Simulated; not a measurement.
# Optical spectrum of KCl (Sylvite), level by level, part 2 of 2

Settings are changed, step by step, from a base run on KCl (Sylvite).

DFT, PBE, plane-wave PAW, default files, scalar-relativistic, independent-particle optical response without local fields.

So far, electronic dielectric constant ε∞, mean over x, y and z (by symmetry where fewer were run): step 2 (spectrum) 2.57.

In doubt: masses and optical values from hybrid runs of this build are listed as unsure, which bears on optical spectra.

## Step 6: Functional r2SCAN

Against step 2, at the same geometry, the functional and the cutoff change.

One rung up from the GGA: a meta-GGA.

This step: DFT, r2SCAN, plane-wave PAW, default files, scalar-relativistic, independent-particle optical response without local fields.

input.yaml reads:

```yaml
crystal:
  lattice:
    - [0.0, 3.14647, 3.14647]
    - [3.14647, 0.0, 3.14647]
    - [3.14647, 3.14647, 0.0]
  atoms:
    - { symbol: K, position: [0.0, 0.0, 0.0] }
    - { symbol: Cl, position: [0.5, 0.5, 0.5] }
kpoints:
  mp_grid: { grid: [6, 6, 6] }
scf:
  occupations: { method: fixed }
hamiltonian:
  xc: r2scan
  pseudopotentials: { kind: paw }
output:
  optics:
    e_range: [0, 20]
    de: 0.05
    sigma: 0.15
    nscf_kmesh: { grid: [8, 8, 8] }
    bands: { spectra_wanted_up_to: 20 }
```

Total energies of two functionals don't compare. The cutoff isn't typed and follows the default for these files.

On the command line:

```console
$ dft run input.yaml --threads 4 --pin off --max-ram 8192MiB --backend cpu --events-out ev --progress --plain --runs-dir out
```

Numbers of over 12 decimals in the logs are rounded to 6 here.

The log of the run:

```text
[...]
Crystal: 2 atoms, lattice volume = 62.302 Å³
Basis set: ecut = 500 eV, 1591 PW (Γ), exchange–correlation on 144×144×144 points (64 copies of the dense FFT grid, shifted against one another)
Bands: 12, of which v1, the nominal top of the filled ones, is band 8 counted from 1 (7 counted from 0)
[...]
k-points: 16 of 216
[...]
SCF 1 converged in 8 iterations: F = -2630.473115 eV  dr2 = 5.52e-13
[...]
SCF converged after 8 iterations
Free energy (F): -2630.473115 eV
[...]
Fermi energy:    0.434040 eV
[...]
(head of the table of spectra)
# eps_inf(xx yy zz) = 2.430981 2.430981 2.430981
# eps_inf_bands = all
# eps_inf_summed_bands(xx yy zz) = 2.421302 2.421302 2.421302
# eps_inf_completed(xx yy zz) = 2.430981 2.430981 2.430981
# k_sum = mesh_cells
# eps2_relative_error = 0.0007
# eps_inf_relative_error = 0.0043
# f_sum_n_eff(xx yy zz) = 12.802098 12.802098 12.802098 of n_electrons = 16.000000
# f_sum_n_eff_momentum_only(xx yy zz) = 14.239599 14.239599 14.239599
# n_bands = 35
# n_bands_set_by = photon_energy
# valid_up_to_ev = 29.028063
# evaluated_top_ev = 63.250000
# all_electron_strengths = true
# band_completion = completed
# lanczos_steps = 5
# wanted_up_to_ev = 20.000000
# change_inside_cells = 0.0001 (estimated)
```

The job ended after 5.1 s (4 threads of Intel Xeon Platinum 8559C (Emerald Rapids), shared host; peak memory 0.95 GiB).

Read-outs, printed or worked out from the files:

```
electronic dielectric constant ε∞, mean over x, y and z (by symmetry where fewer were run) : 2.431
absorption onset, first axis (α over 10⁴ cm⁻¹, or the direct gap if that lies higher)      : 5.826 eV
main peak of Im epsilon, first axis                                                        : 11.01 eV
centre of weight of the strongest loss peak in the window                                  : 12.82 eV
least direct gap on the mesh                                                               : 5.826 eV
spectra valid up to                                                                        : 29.03 eV
program's estimate of the k-sum error in Im epsilon                                        : 0.07 %
electrons in the f-sum                                                                     : 12.80
```

The runs together. Im ε against photon energy; read off at these points:

```csv
photon energy (eV),base run,functional r2SCAN
4.50,0,0
5.00,0.00494,0
5.50,0.385,1.0e-4
6.00,0.613,0.247
6.50,0.796,0.502
7.00,1.84,0.676
7.50,2.89,1.64
8.00,4.44,2.62
8.50,2.42,4.14
9.00,1.60,2.16
9.50,1.47,1.74
10.00,3.93,0.966
10.20,4.75,1.11
10.50,3.83,1.83
11.00,2.89,4.65
11.50,1.52,3.57
12.00,0.650,2.35
12.50,0.863,1.21
13.00,0.830,0.621
13.50,1.16,0.914
14.00,0.707,0.886
14.50,0.353,1.06
15.00,0.521,0.675
15.50,2.20,0.258
15.80,2.41,0.398
16.00,1.92,1.50
16.50,0.882,2.00
17.00,0.552,1.22
17.50,0.628,0.814
18.00,0.842,0.582
18.50,1.16,0.726
18.75,1.37,0.807
19.00,1.16,0.879
19.50,0.761,1.06
20.00,0.899,0.955
```

ε∞ goes from 2.57 to 2.43, the least direct gap goes from 5.19 to 5.83 eV, the onset goes from 5.19 to 5.83 eV and the main peak goes from 10.2 to 11.0 eV, at 1.8 times the base run's time.

## Step 7: Static response with local fields, r2SCAN

A static field by perturbation theory: the induced potential is included, and the Born charges come with it.

This step: DFT, r2SCAN, plane-wave PAW, default files, scalar-relativistic, static field response by perturbation theory with local fields.

input.yaml, the sections that differ from step 6:

```yaml
dielectric: {}
# crystal, kpoints, scf, hamiltonian: as in step 6
# output: removed
```

The log of the run:

```text
[...]
Crystal: 2 atoms, lattice volume = 62.302 Å³
Basis set: ecut = 500 eV, 1591 PW (Γ), exchange–correlation on 144×144×144 points (64 copies of the dense FFT grid, shifted against one another)
Bands: 12, of which v1, the nominal top of the filled ones, is band 8 counted from 1 (7 counted from 0)
[...]
k-points: 30 of 216 (irreducible under 8 space group operations, time reversal used)
[...]
SCF 1 converged in 7 iterations: F = -2630.473115 eV  dr2 = 3.27e-11
[...]
DFPT response loops at Γ: preconditioner auto → none (the input reference at scf.mixing.eps_inf says where Resta's filter doesn't serve); β = 0.50; Broyden in place of MSR1
SCF converged after 7 iterations
Free energy (F): -2630.473115 eV
[...]
Fermi energy:    0.434036 eV
[...]
ε∞ (high-frequency dielectric tensor):
[...]
```

Run time: 3 s. Hardware: 4 threads; peak memory 1.1 GiB.

Numbers from this step:

* electronic dielectric constant ε∞, mean over x, y and z (by symmetry where fewer were run): 2.248

ε∞ with local fields:

```
2.25 0.00 0.00
0.00 2.25 0.00
0.00 0.00 2.25
```

Diagonal elements. Born, by row:

```
atom  Z*xx (e)  Z*yy (e)  Z*zz (e)
  K1     1.108     1.108     1.108
 Cl2    -1.108    -1.108    -1.108
```

The ε∞ with local fields is isotropic, 2.25.

## Step 8: The ladder

Missteps, static runs and runs along another axis are left out of this table.

Times are for 4 threads of Intel Xeon Platinum 8559C (Emerald Rapids), shared host. Results by setting:

```
no.                                                        run  electronic dielectric constant ε∞, mean over x, y and z (by symmetry where fewer were run)  least direct gap on the mesh (eV)    time  memory (GiB)
  1                                                   spectrum                                                                                       2.568                              5.189   2.9 s          0.78
  2  base functional on a coarse mesh, 6×6×6 (k not converged)                                                                                       2.513                              5.189  0.78 s          0.50
  3                             hybrid HSE06 (k not converged)                                                                                       2.247                              6.499    90 s           1.2
  4                                             functional LDA                                                                                       2.685                              4.743   2.8 s          0.77
  5                                          functional r2SCAN                                                                                       2.431                              5.826   5.1 s          0.95
```

## Step 9: Outcome

```yaml
electronic_dielectric_constant_eps_infinity_mean_over_x_y_and_z_by_symmetry_where_fewer_were_run_independent_particles: 2.57
absorption_onset_first_axis_alpha_over_1e4_cm_minus1_or_the_direct_gap_if_that_lies_higher: 5.19 eV
main_peak_of_im_epsilon_first_axis: 10.2 eV
centre_of_weight_of_the_strongest_loss_peak_in_the_window_first_axis: 12.0 eV
electronic_dielectric_constant_eps_infinity_mean_over_x_y_and_z_by_symmetry_where_fewer_were_run_static_response_with_local_fields_r2scan: 2.25
```

In words: ε∞ moves most in “hybrid HSE06, against base functional on a coarse mesh, 6×6×6” (-11 %), “functional r2SCAN” (-5 %) and “functional LDA” (+5 %). Absorption passes 10⁴ cm⁻¹ from the direct gap on, 5.19 eV, in the ultraviolet, so the visible is passed. Across the runs of step 8 the electronic dielectric constant ε∞, mean over x, y and z (by symmetry where fewer were run) runs from 2.25 (hybrid HSE06 (k not converged)) to 2.68 (functional LDA), while the wall time spans a factor of 115. In the base spectrum excitons and phonon-assisted transitions are missing, and so are local fields; PBE gaps are as a rule too small, which pulls the onset down and ε∞ up. In the base run ε includes the program's bounded estimate of what the bands above those summed add.

[Logs are printed without paths, hosts, clocks, repeated set-up lines and the standing remarks that a program may print on its own settings, such as how far it seeks lower states.]

[Hosts, paths, dates, database ids (printed as entryN), source tags and the programs' standing remarks are cut or masked in the printed files.]
